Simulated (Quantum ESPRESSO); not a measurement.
# CsBr (Pm-3m): phonons by linear response, part 3 of 5

Wanted: phonon bands, density of states and zone-centre response of CsBr (Pm-3m).

Quantum ESPRESSO 7.5; DFT LDA, scalar-relativistic, plane waves, PseudoDojo norm-conserving pseudopotentials.

So far, highest frequency (cm⁻¹): step 7 (interpolated phonon bands) 118.

The database entry behind the starting cell differs from later determinations by our own check (0.1 to 0.3 % short, probably kX units), so it need not match the best structure at ambient conditions.

**9. Modes with the sum rule**

A rigid shift of the crystal must cost nothing, but grids and finite bases break this; the acoustic sum rule is imposed before the matrix is diagonalised again. With Born charges the intensities follow, and the static dielectric tensor.

File dynmat.in:

```
&INPUT
  fildyn = 'x.dyn1'
  asr    = 'simple'
  fileig = 'dynmat.eig'
  lperm  = .true.
/
```

Started as:

```console
$ dynmat.x -in dynmat.in > dynmat.out
```

Numbers of over 12 decimals in the logs are rounded to 6 here.

Output:

```text
[banner, memory and clock lines left out]
Program DYNMAT v.7.5

     Reading Dynamical Matrix from file x.dyn1
     ...Force constants read
     ...epsilon and Z* read
     A direction for q was not specified:TO-LO splitting will be absent

     Polarizability (A^3 units)
     multiply by 0.556895 for Clausius-Mossotti correction
        13.455261   -0.000000    0.000000
         0.000000   13.455261    0.000000
        -0.000000    0.000000   13.455261

     IR activities are in (D/A)^2/amu units

# mode   [cm-1]    [THz]      IR
    1     -0.00   -0.0000    0.0000
    2     -0.00   -0.0000    0.0000
    3     -0.00   -0.0000    0.0000
    4     81.73    2.4502    0.8199
    5     81.73    2.4502    0.8199
    6     81.73    2.4502    0.8199

Electronic dielectric permittivity tensor (relative, adimensional)
         3.387011   -0.000000    0.000000
         0.000000    3.387011    0.000000
        -0.000000    0.000000    3.387011

 ... with zone-center polar mode contributions
         7.082859    0.000000    0.000000
         0.000000    7.082859    0.000000
         0.000000    0.000000    7.082859
```

It took 0.45 s on 1 thread of Arm Neoverse V1, shared host.

This step gave:

```yaml
mean_static_dielectric_constant: 7.083
```

Unit eigenvectors of the mass-weighted matrix after the sum rule; no LO-TO term. The modes at Γ (shares of kinetic energy by element, %):

```tsv
mode	frequency (cm⁻¹)	symmetry	Cs %	Br %
1	0.0	acoustic	62	38
2	0.0	acoustic	62	38
3	0.0	acoustic	62	38
4	81.7	T1u	38	62
5	81.7	T1u	38	62
6	81.7	T1u	38	62
```

Displacements in mode 5 (81.7 cm⁻¹), the largest set to 1:
```
Cs1  0.00  0.00 -0.60
Br2  0.00  0.00  1.00
```

Degenerate modes summed, no LO-TO term. Lines of the infrared spectrum (strongest = 100):

```tsv
position (cm⁻¹)	lines merged	label	IR intensity, relative
82	3	T1u	100
```

Static dielectric tensor (ions relaxed, fixed cell):

```
7.08 0.00 0.00
0.00 7.08 0.00
0.00 0.00 7.08
```

The rule moves no optical mode by more than 0.1 cm⁻¹.

**10. Sum rules set otherwise: a sum rule for molecules or wires on a crystal**

This rule also removes rotations, which suits molecules and not a crystal; it is tried to see the harm.

File dynmat.in:

```
&INPUT
  fildyn = 'x.dyn1'
  asr    = 'zero-dim'
  fileig = 'dynmat.eig'
  lperm  = .true.
/
```

Started as:

```console
$ dynmat.x -in dynmat.in > dynmat.out
```

Output:

```text
[banner, memory and clock lines left out]
Program DYNMAT v.7.5

     Reading Dynamical Matrix from file x.dyn1
     ...Force constants read
     ...epsilon and Z* read
     Acoustic Sum Rule: || Z*(ASR) - Z*(orig)|| =    2.663411E+00
     Acoustic Sum Rule: ||dyn(ASR) - dyn(orig)||=    7.136011E-02
     A direction for q was not specified:TO-LO splitting will be absent

     Polarizability (A^3 units)
     multiply by 0.556895 for Clausius-Mossotti correction
        13.455261   -0.000000    0.000000
         0.000000   13.455261    0.000000
        -0.000000    0.000000   13.455261

     IR activities are in (D/A)^2/amu units

# mode   [cm-1]    [THz]      IR
    1     -0.00   -0.0000    0.0000
    2     -0.00   -0.0000    0.0000
    3      0.00    0.0000    0.0000
    4      0.00    0.0000    0.0000
    5      0.00    0.0000    0.0000
    6     81.73    2.4502    0.8199

Electronic dielectric permittivity tensor (relative, adimensional)
         3.387011   -0.000000    0.000000
         0.000000    3.387011    0.000000
        -0.000000    0.000000    3.387011

 ... with zone-center polar mode contributions
         4.618925    1.231914    1.231914
         1.231914    4.618925    1.231914
         1.231914    1.231914    4.618925
```

Run time: 0.45 s. Hardware: 1 thread.

The program raised no error, yet the settings are not those of a careful run.

The fault: a sum rule for molecules or wires on a crystal; 2 optical modes are projected out to zero frequency, as if they were rotations, and the static dielectric tensor is spoilt.

For a crystal the rule has to be 'simple' or 'crystal'.

Zone-centre frequencies as printed; negative means imaginary. Modes:

```tsv
mode	frequency (cm⁻¹)
1	0
2	0
3	0
4	0
5	0
6	81.73
```

**11. Sum rules set otherwise (asr crystal)**

The rule can be imposed in more than one way; the choices should agree where the raw error is small.

File dynmat.in:

```
&INPUT
  fildyn = 'x.dyn1'
  asr    = 'crystal'
  fileig = 'dynmat.eig'
  lperm  = .true.
/
```

Started as:

```console
$ dynmat.x -in dynmat.in > dynmat.out
```

Output:

```text
[banner, memory and clock lines left out]
Program DYNMAT v.7.5

     Reading Dynamical Matrix from file x.dyn1
     ...Force constants read
     ...epsilon and Z* read
     Acoustic Sum Rule: || Z*(ASR) - Z*(orig)|| =    1.694257E-03
     Acoustic Sum Rule: ||dyn(ASR) - dyn(orig)||=    8.525540E-06
     A direction for q was not specified:TO-LO splitting will be absent

     Polarizability (A^3 units)
     multiply by 0.556895 for Clausius-Mossotti correction
        13.455261   -0.000000    0.000000
         0.000000   13.455261    0.000000
        -0.000000    0.000000   13.455261

     IR activities are in (D/A)^2/amu units

# mode   [cm-1]    [THz]      IR
    1     -0.00   -0.0000    0.0000
    2     -0.00   -0.0000    0.0000
    3     -0.00   -0.0000    0.0000
    4     81.73    2.4502    0.8199
    5     81.73    2.4502    0.8199
    6     81.73    2.4502    0.8199

Electronic dielectric permittivity tensor (relative, adimensional)
         3.387011   -0.000000    0.000000
         0.000000    3.387011    0.000000
        -0.000000    0.000000    3.387011

 ... with zone-center polar mode contributions
         7.082753    0.000000    0.000000
         0.000000    7.082753    0.000000
         0.000000    0.000000    7.082753
```

Elapsed: 0.44 s, on 1 thread.

Zone-centre frequencies as printed; negative means imaginary. Modes:

```tsv
mode	frequency (cm⁻¹)
1	0
2	0
3	0
4	81.73
5	81.73
6	81.73
```

Against the first rule no mode moves by more than 0.1 cm⁻¹.

**12. Modes along a direction of q (1 0 0)**

A longitudinal polar mode sets up a macroscopic field that stiffens it; the term hangs on the direction from which q goes to zero.

File dynmat.in:

```
&INPUT
  fildyn = 'x.dyn1'
  asr    = 'simple'
  fileig = 'dynmat.eig'
  q(1)   = 1.0
  q(2)   = 0.0
  q(3)   = 0.0
/
```

Started as:

```console
$ dynmat.x -in dynmat.in > dynmat.out
```

Output:

```text
[banner, memory and clock lines left out]
Program DYNMAT v.7.5

     Reading Dynamical Matrix from file x.dyn1
     ...Force constants read
     ...epsilon and Z* read

     Polarizability (A^3 units)
     multiply by 0.556895 for Clausius-Mossotti correction
        13.455261   -0.000000    0.000000
         0.000000   13.455261    0.000000
        -0.000000    0.000000   13.455261

     IR activities are in (D/A)^2/amu units

# mode   [cm-1]    [THz]      IR
    1     -0.00   -0.0000    0.0000
    2     -0.00   -0.0000    0.0000
    3      0.00    0.0000    0.0000
    4     81.73    2.4502    0.8199
    5     81.73    2.4502    0.8199
    6    118.19    3.5432    0.8199
```

Wall time 0.44 s (1 thread).

Numbers from this step:

| Property | Result |
| --- | --- |
| highest mode moved by the LO-TO term | 118.2 cm⁻¹ |

Zone-centre frequencies as printed; negative means imaginary. Modes:

```tsv
mode	frequency (cm⁻¹)
1	0
2	0
3	0
4	81.73
5	81.73
6	118.2
```

The field moves one mode, from 82 to 118 cm⁻¹; the others stay.

**13. The dispersion under another sum rule (asr all)**

The sum rule corrects the force constants themselves, so it can shift branches at any wavevector, low ones most.

File matdyn.in:

```
&INPUT
  asr              = 'all'
  flfrc            = 'x.fc'
  flfrq            = 'x.freq'
  flvec            = 'x.modes'
  q_in_band_form   = .true.
  q_in_cryst_coord = .true.
/
8
  0.0000000   0.0000000   0.0000000   8  ! GAMMA
  0.0000000   0.5000000   0.0000000   8  ! X
  0.5000000   0.5000000   0.0000000   8  ! M
  0.0000000   0.0000000   0.0000000   8  ! GAMMA
  0.5000000   0.5000000   0.5000000   8  ! R
  0.0000000   0.5000000   0.0000000   1  ! X
  0.5000000   0.5000000   0.5000000   8  ! R
  0.5000000   0.5000000   0.0000000   1  ! M
```

Started as:

```console
$ matdyn.x -in matdyn.in > matdyn.out
```

Output:

```text
[banner, memory and clock lines left out]
Program MATDYN v.7.5

 mass for atomic type   1 not given; uses mass from file x.fc
 mass for atomic type   2 not given; uses mass from file x.fc

     WARNING: To use asr = 'all' for infrared-active solids, i.e., solids with nonzero
     Born effective charge, one must set read_lr = .true. in the matdyn.x input. Also,
     the flfrc file must have been constructed with write_lr = .true. in the q2r.x input.
     If the system is infrared inactive and you have nonzero Born effective charge due to
     numerical noise, you can ignore this warning.

 Norm of the difference between old and new effective charges:    4.739e-17

 Huang before:    1   1   1   2,   residual stress:   0.000000
 Huang before:    1   1   1   3,   residual stress:  -2e-16
 Huang before:    1   1   2   2,   residual stress:  -2e-16
 Huang before:    1   1   2   3,   residual stress:   0.000000
 Huang before:    1   1   3   3,   residual stress:   2.1e-15
 Huang before:    1   2   1   3,   residual stress:   0.000000
 Huang before:    1   2   2   2,   residual stress:  -0.000000
 Huang before:    1   2   2   3,   residual stress:   0.000000
 Huang before:    1   2   3   3,   residual stress:  -0.000000
 Huang before:    1   3   2   2,   residual stress:  -0.000000
 Huang before:    1   3   2   3,   residual stress:  -0.000000
 Huang before:    1   3   3   3,   residual stress:  -0.000000
 Huang before:    2   2   2   3,   residual stress:   0.000000
 Huang before:    2   2   3   3,   residual stress:   5e-16
 Huang before:    2   3   3   3,   residual stress:  -0.000000

 Norm of the difference between old and new force-constants:   1.06569e-06

   You are using asr="all", please consider citing C. Lin, S. Ponc\'e and N. Marzari, npj Comput Mater 8, 236 (2022).
```

It took 0.51 s on 1 thread.

At the labelled points the branches move by no more than 0.1 cm⁻¹. The log warns that this rule wants the long-range part of the force constants stored apart (write_lr, read_lr) in a polar crystal, which was not done.

**14. Ground state, volume × 0.97**

Bonds stiffen under compression, so frequencies follow the volume; the atoms are not relaxed anew.

File scf.in:

```
&CONTROL
  calculation = 'scf'
  prefix      = 'x'
  outdir      = './tmp'
  pseudo_dir  = './pseudo'
  tprnfor     = .true.
  tstress     = .true.
/
&SYSTEM
  ibrav       = 1
  celldm(1)   = 7.73995823
  nat         = 2
  ntyp        = 2
  ecutwfc     = 53.0
  occupations = 'fixed'
  nbnd        = 10
/
&ELECTRONS
  conv_thr         = 1.0d-12
  mixing_beta      = 0.7
  electron_maxstep = 100
/
ATOMIC_SPECIES
 Cs    132.9055  Cs.upf
 Br     79.9040  Br.upf
ATOMIC_POSITIONS crystal
 Cs     0.000000000   0.000000000   0.000000000
 Br     0.500000000   0.500000000   0.500000000
K_POINTS automatic
 8 8 8 0 0 0
```

Started as:

```console
$ OMP_NUM_THREADS=1 mpirun -n 4 pw.x -nk 4 -in scf.in > scf.out
```

Output:

```text
[banners, grids, parts of the stress and lines that vanish by symmetry left out]
[banner, memory and clock lines left out]
Program PWSCF v.7.5

[...]
kinetic-energy cutoff     =      53.0000  Ry
     charge density cutoff     =     212.0000  Ry
     scf convergence threshold =      1.0E-12
[...]
Exchange-correlation= SLA  PW   NOGX NOGC
                           (   1   4   0   0   0   0   0)
[...]
48 Sym. Ops., with inversion, found
[...]
number of k points=    35
[...]
End of self-consistent calculation
[...]
highest occupied, lowest unoccupied level (ev):     4.1327    8.6019
!    total energy              =     -78.71123621 Ry
[...]
convergence has been achieved in  11 iterations
[...]
atom    1 type  1   force =     0.00000000    0.00000000    0.00000000
     atom    2 type  2   force =     0.00000000    0.00000000    0.00000000
     Total force =     0.000000     Total SCF correction =     0.000000
[...]
total   stress  (Ry/bohr**3)                   (kbar)     P=        6.97
[...]
XML data file, charge density, pseudopotentials, collected wavefunctions
```

Elapsed: 6.8 s, on 4 MPI ranks; 27 s of CPU time.

This step gave:

* volume per atom: 34.35 Å³
* pressure: 0.697 GPa
* gap on the k-mesh: 4.469 eV

(Part 3 of 5 ends here.)

[Host names and launcher messages were left out of these logs when they were recorded.]

[Logs are printed without paths, hosts, clocks, repeated set-up lines and the standing remarks that a program may print on its own settings, such as how far it seeks lower states.]

[Hosts, paths, dates, database ids (printed as entryN), source tags and the programs' standing remarks are cut or masked in the printed files.]
